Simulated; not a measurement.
## Where Cu_Sr puts its levels in the gap of SrO (Fm-3m)

Charge states of Cu_Sr in SrO (Fm-3m), set against the band edges. Model: a cell of 54 host atoms with 1 Sr taken out and 1 Cu put in.

Method: place-levels on r2SCAN runs: charge-transition levels and formation energies with image-charge correction and potential alignment at the atomic sites; PAW set soft_1.

### 1. The structure

The cell holds 54 atoms: 26 Sr, 27 O and 1 Cu. Cell: a = 10.947 Å, b = 10.947 Å, c = 10.947 Å, α = 60.0°, β = 60.0°, γ = 60.0°. It derives from SrO (space group Fm-3m). Nearest the centre at fractional (0.500, 0.500, 0.500): Cu27 at 0.00 Å, O30 at 2.58 Å, O36 at 2.58 Å, O52 at 2.58 Å, O48 at 2.58 Å, O46 at 2.58 Å, O34 at 2.58 Å, Sr11 at 3.65 Å.

Known beforehand: the electronic dielectric constant, 3.86, and the static one, 21.43, computed on the host (DFPT, PBEsol, on the r2SCAN cell), and a cell off the functional's own equilibrium shifts the ionic part.

The cell's shortest repeat is 10.9 Å.

### 2. What was run first

Levels follow from differences of total energies between charge states, each relaxed by itself.

Each atom starts 0.05 Å or so off its site in a random direction: a symmetric start keeps its symmetry, and would miss off-centre moves and Jahn–Teller distortions. Forces are taken at one point at (¼, ¼, ¼). The cell holds 1 electron more than the neutral one, with a uniform background that keeps it neutral on the whole.

The sampling was tested on the host first: at the k-points planned (1x1x1 shifted 0.25 0.25 0.25) its energy lies 0.003 eV an atom from the dense-mesh value, under the bound of 0.02 eV set for this test; that bounds the host's error, not the defect's.

One state's input; the others differ in charge, spin, start and seed, and in occupations where the table says so.

File qm1.relax/input.yaml:

```yaml
crystal:
  lattice:
    - [0.0, 7.74040792, 7.74040792]
    - [7.74040792, 0.0, 7.74040792]
    - [7.74040792, 7.74040792, 0.0]
  atoms:
    - { symbol: Sr, position: [0.16666667, 0.16666667, 0.16666667] }
    - { symbol: O, position: [0.0, 0.0, 0.0] }
[... 6 atom lines left out ...]
    - { symbol: Sr, position: [0.16666667, 0.5, 0.5] }
[... 1 atom line left out ...]
    - { symbol: Sr, position: [0.16666667, 0.5, 0.83333333] }
[... 3 atom lines left out ...]
    - { symbol: Sr, position: [0.16666667, 0.83333333, 0.5] }
[... 2 atom lines left out ...]
    - { symbol: O, position: [0.0, 0.66666667, 0.66666667] }
[... 2 atom lines left out ...]
    - { symbol: Sr, position: [0.5, 0.16666667, 0.5] }
[... 1 atom line left out ...]
    - { symbol: Sr, position: [0.5, 0.16666667, 0.83333333] }
[... 1 atom line left out ...]
    - { symbol: Sr, position: [0.5, 0.5, 0.16666667] }
[... 1 atom line left out ...]
    - { symbol: Cu, position: [0.5, 0.5, 0.5] }
[... 1 atom line left out ...]
    - { symbol: Sr, position: [0.5, 0.5, 0.83333333] }
    - { symbol: O, position: [0.33333333, 0.33333333, 0.66666667] }
    - { symbol: Sr, position: [0.5, 0.83333333, 0.16666667] }
[... 1 atom line left out ...]
    - { symbol: Sr, position: [0.5, 0.83333333, 0.5] }
    - { symbol: O, position: [0.33333333, 0.66666667, 0.33333333] }
[... 1 atom line left out ...]
    - { symbol: O, position: [0.33333333, 0.66666667, 0.66666667] }
[... 2 atom lines left out ...]
    - { symbol: Sr, position: [0.83333333, 0.16666667, 0.5] }
[... 3 atom lines left out ...]
    - { symbol: Sr, position: [0.83333333, 0.5, 0.16666667] }
[... 1 atom line left out ...]
    - { symbol: Sr, position: [0.83333333, 0.5, 0.5] }
    - { symbol: O, position: [0.66666667, 0.33333333, 0.33333333] }
[... 1 atom line left out ...]
    - { symbol: O, position: [0.66666667, 0.33333333, 0.66666667] }
[... 3 atom lines left out ...]
    - { symbol: O, position: [0.66666667, 0.66666667, 0.33333333] }
[... 1 atom line left out ...]
    - { symbol: O, position: [0.66666667, 0.66666667, 0.66666667] }
  host:
    repeats: [3, 3, 3]
    atoms:
      - { symbol: Sr, position: [0.5, 0.5, 0.5] }
      - { symbol: O, position: [0.0, 0.0, 0.0] }
total_charge: -1
basis:
  ecutwfc: 500
  xc_grid: 2
hamiltonian:
  xc: r2scan
  pseudopotentials: { kind: paw, paw: { folder: soft_1 } }
kpoints:
  mp_grid: { grid: [1, 1, 1], shift: [0.25, 0.25, 0.25] }
scf:
  occupations: { method: fixed }
  max_iter: 60
output:
  forces: true
  charged_corrections:
    epsilon: 3.86
    static_epsilon: 21.43
    defect_position: [0.5, 0.5, 0.5]
relax:
  f_tol: 0.02
  max_steps: 80
  random_displacement: { amplitude: 0.05, seed: 856 }
checkpoint:
  write: "../qm1.relax.run"
  compress: false
  write_wavefunctions: true
  write_every: 100000
```

On the command line:

```bash
dft run input.yaml --threads 4 --pin off --max-ram 15073MiB --backend cpu --events-out ev --progress --plain --runs-dir out
```

The relaxed structure is kept and the sampling changed to a 2×2×2 shifted mesh.

The run of this state that the levels use, under r2SCAN:

File qm1.point/input.yaml:

```yaml
crystal:
  checkpoint: "../qm1.relax.run"
  host: checkpoint
total_charge: -1
basis:
  ecutwfc: 500
  xc_grid: 2
hamiltonian:
  xc: r2scan
  pseudopotentials: { kind: paw, paw: { folder: soft_1 } }
kpoints:
  mp_grid: { grid: [2, 2, 2], shift: [0.5, 0.5, 0.5] }
scf:
  occupations: { method: fermi_dirac, width: 0.01 }
  max_iter: 60
output:
  forces: true
  eigenvalues: true
  charged_corrections:
    epsilon: 3.86
    static_epsilon: 21.43
    defect_position: [0.5, 0.5, 0.5]
  eigenstates: { localisation: true }
  populations: true
  band_densities: [{ bands: [v1, v1] }, { bands: [c1, c1] }]
  write_density: true
  write_potential: true
  volumetric_format: npy
checkpoint:
  read: "../qm1.relax.run"
  write: "../qm1.point.run"
  compress: false
  write_wavefunctions: false
  write_every: 100000
```

Relaxations under r2SCAN at one point at (¼, ¼, ¼); times on 4 threads of Arm Neoverse V1, shared host:

| charge | moment (μB) | occupations | outcome | steps | largest displacement against the far atoms (Å) | time |
| --- | --- | --- | --- | --- | --- | --- |
| −1 | 0 | fixed | converged | 12 | 1.08 | 4.9 min |
| 0 | 1 | fixed | converged | 11 | 0.60 | 9.4 min |
| +1 | 0 | fixed | not converged | - | - | 86 s |
| +1 | 0 | fermi-dirac | converged | 14 | 0.74 | 7.5 min |
| +1 | 2 | fixed | converged | 13 | 0.60 | 11 min |

Single points under r2SCAN at a 2×2×2 shifted mesh; times on 4 threads of Arm Neoverse V1, shared host:

| charge | moment (μB) | occupations | outcome | time |
| --- | --- | --- | --- | --- |
| −1 | 0 | fermi-dirac | converged | 2.4 min |
| 0 | 1 | fermi-dirac | converged | 5.2 min |
| +1 | 0 | fermi-dirac | converged | 2.6 min |
| +1 | 2 | fermi-dirac | converged | 5.1 min |

Distances (Å) from Cu27 to the nearest atoms after relaxation with r2SCAN:

| charge | moment (μB) | 1. | 2. | 3. | 4. | 5. | 6. |
| --- | --- | --- | --- | --- | --- | --- | --- |
| −1 | 0 | O 1.93 | O 1.93 | Sr 2.76 | O 2.96 | O 2.98 | Sr 3.22 |
| 0 | 1 | O 2.01 | O 2.01 | O 2.08 | O 2.80 | O 2.81 | O 3.19 |
| +1 | 0 | O 1.88 | O 1.89 | O 2.10 | O 2.18 | O 3.15 | O 3.16 |
| +1 | 2 | O 2.01 | O 2.01 | O 2.02 | O 2.02 | O 3.15 | O 3.15 |

### 3. Placing the levels, r2SCAN

A charged cell interacts with its images and the background, and its potential has another zero than the host's. place-levels removes the first by a point-charge model, screened by the static dielectric constant since the ions have relaxed around the charge, and the second by comparing potentials at atoms far from the defect.

The host is a run of the defect-free crystal in the same cutoffs, grids and k-points, so that basis and sampling errors cancel in part in the differences. Its band edges come from a run of the primitive cell that searches the zone for them. Chemical potentials are energies per atom of Sr (fcc) and Cu (fcc), run with the same functional and cutoff.

File levels.point.yaml:

```yaml
host:
  run: host.point.run
  levels_from: { run: edges.point.run }
states: [qm1.point.run, q0_M1.point.run, qp1.point.run, qp1_M2.point.run]
geometry_from:
  qm1.point.run: qm1.relax.run
  q0_M1.point.run: q0_M1.relax.run
  qp1.point.run: qp1.relax_smeared.run
  qp1_M2.point.run: qp1_M2.relax.run
chemical_potentials:
  Sr:
    energy: -3555.131429
    dataset: "<sha256 of the dataset>"
  Cu:
    energy: -6631.253193
    dataset: "<sha256 of the dataset>"
epsilon: 3.86
static_epsilon: 21.43
vertical:
  - { from: qm1.point.run, to: qm1.point_neutral.run }
  - { from: qp1.point.run, to: qp1.point_neutral.run }
  - { from: qp1_M2.point.run, to: qp1_M2.point_neutral.run }
```

On the command line:

```bash
dft place-levels levels.point.yaml -- --threads 4 --pin off --max-ram 15073MiB
```

Numbers of over 12 decimals in the logs are rounded to 6 here.

What it wrote:

```text
[... repeated set-up lines and file paths are left out, and long positions are rounded to six places ...]
(+1/0) 0.381 eV above the valence edge, 3.418 eV under the conduction edge
(0/-1) 1.129 eV above the valence edge, 2.670 eV under the conduction edge
formation energy of charge +1: +5.747 eV with the Fermi level at the valence edge
formation energy of charge 0: +6.127 eV with the Fermi level at the valence edge
formation energy of charge -1: +7.256 eV with the Fermi level at the valence edge
vertical -1 to 0: no energy, since no alignment is typed
  the change from vertical[0].from (qm1.point.run) to vertical[0].to (qm1.point_neutral.run): by its potential at epsilon 3.86 it stands at 0.491 0.508 0.602, with an rms radius of about 2.9 Å (1.7 1.7 1.6 Å across the planes of the cell's vectors); [...]
vertical +1 to 0: no energy, since no alignment is typed
  the change from vertical[1].from (qp1.point.run) to vertical[1].to (qp1.point_neutral.run): by its potential at epsilon 3.86 it stands at 0.502 0.498 0.567, with an rms radius of about 2.5 Å (1.5 1.5 1.4 Å across the planes of the cell's vectors); [...]
vertical +1 to 0: no energy, since no alignment is typed
  the change from vertical[2].from (qp1_M2.point.run) to vertical[2].to (qp1_M2.point_neutral.run): by its potential at epsilon 3.86 it stands at 0.413 0.587 0.500, with an rms radius of about 2.2 Å (1.2 1.2 1.4 Å across the planes of the cell's vectors); [...]
  edges by r2scan of host.levels_from (edges.point.run), its mesh sampled to repeats of 32.84 Å (the valence edge +0.086 eV and the conduction edge -0.223 eV from those of the host's own run), gap 3.799 eV; the host is sampled to repeats of 21.89 Å
  the defect's cells are sampled to repeats of 21.89 Å, like sampling
  charge +1: -114508.8381 eV with its correction of -0.016 eV, at epsilon 21.43, aligned at sites: -0.1155 eV, mean over 21 atomic sites at or beyond 5.47 Å from the defect at [0.5000, 0.5000, 0.5000], with -0.000000 for the charge's moments and without [...]
  charge 0: +0.000 eV for its dipole among its images, +0.026 omitted
  charge -1: -114492.2968 eV with its correction of +0.255 eV, at epsilon 21.43, aligned at sites: -0.1559 eV, mean over 21 atomic sites at or beyond 5.47 Å from the defect at [0.5000, 0.5000, 0.5000], with +0.000000 for the charge's moments and without [...]
  charge +1: states[2] (qp1.point.run) stands 0.184 eV higher, with a moment of 0.00 μB against 2.00
  of states[3] (qp1_M2.point.run): its alignment with the host at atomic sites is doubtful: the cell is too small to show whether the defect's potential has decayed: take a larger one; [...]
  of states[1] (q0_M1.point.run): its alignment with the host at atomic sites is doubtful: the cell is too small to show whether the defect's potential has decayed: take a larger one; stability_check_not_made
  of states[0] (qm1.point.run): it parts from the run at its places by a charge that spreads by about 1.7 Å along one vector (1.5 Å or more is wide), by its potential at epsilon 3.86, taken for that of held ions (one typed too small widens it), where the cell [...]
  of states[2] (qp1.point.run): its alignment with the host at atomic sites is doubtful: the cell is too small to show whether the defect's potential has decayed: take a larger one
  of vertical[0].from (qm1.point.run): it parts from the run at its places by a charge that spreads by about 1.7 Å along one vector (1.5 Å or more is wide), by its potential at epsilon 3.86, taken for that of held ions (one typed too small widens it), where [...]
  of vertical[0].to (qm1.point_neutral.run): stability_check_not_made
  of vertical[1].to (qp1.point_neutral.run): stability_check_not_made
  of vertical[2].from (qp1_M2.point.run): stability_check_not_made
  of vertical[2].to (qp1_M2.point_neutral.run): stability_check_not_made
```

Wall time 0.6 s (4 threads of Arm Neoverse V1, shared host).

Levels between the charges placed, in eV above the valence top:

|  | gap (eV) | (+1/0) | (0/−1) |
| --- | --- | --- | --- |
| r2SCAN | 3.80 | 0.38 | 1.13 |

Corrections by state:

| charge | moment (μB) | image terms and alignment (eV) | band filling (eV) | ε used | over the lowest of its charge, as the program ranks them, band filling apart (eV) |
| --- | --- | --- | --- | --- | --- |
| +1 | 2.0 | -0.016 | - | 21.43 | 0.000 |
| 0 | 1.0 | 0.000 | - | - | 0.000 |
| −1 | 0.0 | 0.255 | - | 21.43 | 0.000 |
| +1 | 0.0 | -0.018 | - | 21.43 | 0.184 |

The charged structures listed were also run neutral, and place-levels reads from each pair, by the potential or the spins, how wide the charge is by which they differ; that can be the carrier of either run.

| charge | rms radius (Å) | spread where it is widest against the cell (Å) | wide from (Å) | reading |
| --- | --- | --- | --- | --- |
| +1 | 2.2 | 1.45 | 1.55 | narrow |
| −1 | 2.9 | 1.72 | 1.55 | wide |

The neutral runs of these pairs need not share the spin of the lowest neutral state, and very wide values only mean spread over the cell.

From the program's caveats on the states, each cut to its opening words:

- charge +1 (2 μB), 0 (1 μB), −1, +1: its alignment with the host at atomic sites is doubtful: the cell is too small to show whether the defect's potential has decayed: take a larger one
- charge +1 (2 μB): the far atoms show a dipole or second moment of the defect's charge, for which the correction takes or leaves out 0.055 eV: further moments aren't read, and [...]
- charge +1 (2 μB), 0 (1 μB): flagged: stability check not made
- charge −1: it parts from the run at its places by a charge that spreads by about 1.7 Å along one vector (1.5 Å or more is wide), by its potential at epsilon 3.86, taken [...]

The host's formation energy from the elements is -2.976 eV per atom; it sets how far the chemical potentials can move.

Limit set by the element alone; other compounds of these elements are not counted. Chemical potentials from the elements' reference states: O 0.00 eV, Sr -5.95 eV, Cu 0.00 eV. Formation energy by charge state (O-rich; gap 3.80 eV):

| charge | at valence top (eV) | at conduction bottom (eV) | correction included (eV) |
| --- | --- | --- | --- |
| +1 | -0.20 | 3.59 | -0.02 |
| 0 | 0.18 | 0.18 | 0.00 |
| −1 | 1.30 | -2.49 | 0.26 |

(Fermi level (eV), lowest formation energy (eV)): (0.00, -0.20), (0.35, 0.14), (0.69, 0.18), (1.04, 0.18), (1.38, -0.08), (1.73, -0.42), (2.07, -0.77), (2.42, -1.11), (2.76, -1.46), (3.11, -1.80), (3.45, -2.15), (3.80, -2.49)

Limit set by the element alone; other compounds of these elements are not counted. Chemical potentials from the elements' reference states: Sr 0.00 eV, O -5.95 eV, Cu 0.00 eV. Formation energy by charge state (Sr-rich; gap 3.80 eV):

| charge | at valence top (eV) | at conduction bottom (eV) | correction included (eV) |
| --- | --- | --- | --- |
| +1 | 5.75 | 9.55 | -0.02 |
| 0 | 6.13 | 6.13 | 0.00 |
| −1 | 7.26 | 3.46 | 0.26 |

(Fermi level (eV), lowest formation energy (eV)): (0.00, 5.75), (0.35, 6.09), (0.69, 6.13), (1.04, 6.13), (1.38, 5.88), (1.73, 5.53), (2.07, 5.18), (2.42, 4.84), (2.76, 4.49), (3.11, 4.15), (3.45, 3.80), (3.80, 3.46)

### 4. Outcome

| Property | Result |
| --- | --- |
| gap of the host | 3.80 eV (r2SCAN) |
| level (plus 1/0) | 0.38 eV above the valence top |
| level (0/minus 1) | 1.13 eV above the valence top |
| lowest of the charges placed, just above the valence top (0.02 eV) | +1 |
| lowest of the charges placed, just below the conduction bottom (0.02 eV) | −1 |
| lowest formation energy at mid-gap of the charges run, O-rich | -0.59 eV |
| lowest formation energy at mid-gap of the charges run, Sr-rich | 5.36 eV |

What this shows: Of the charges placed (−1, 0 and +1), the lowest changes at 0.38 eV (+1/0) and 1.13 eV (0/−1) above the valence top, in a gap of 3.80 eV. Charges above +1 and below −1 were not placed, so these runs say nothing of levels that involve them. States placed: +1 at 2 μB and 0 μB; 0 at 1 μB; −1 at 0 μB. Other spin states or structures, where not listed, weren't placed. At charge −1 the atom put in ends up to 1.0 Å from its starting place, so the name tells the start alone and the levels can join different sites. Cu is taken at its element; compounds, which aren't counted here, bound the chemical potentials and would shift these formation energies. The program doubts the alignment of potentials for at least one state, a sign that the cell is small. Limits: r2SCAN makes the gap too small and tends to spread out bound carriers; where a gas molecule sets a chemical potential or the host's formation energy, its binding is uncorrected.

[Logs are printed without paths, hosts, clocks, repeated set-up lines and the standing remarks that a program may print on its own settings, such as how far it seeks lower states.]

[Hosts, paths, dates, database ids (printed as entryN), source tags and the programs' standing remarks are cut or masked in the printed files.]

[Where a table of states has a column of steps, it counts the stored structures, which are thinned; the runs took as many ionic steps or more.]

[A defect's name tells the site on which it was built; relaxed atoms can leave that site.]

[For some hosts the program warned that the k-mesh of the response run may be too coarse for force constants and the static dielectric constant; such warnings are not shown here.]
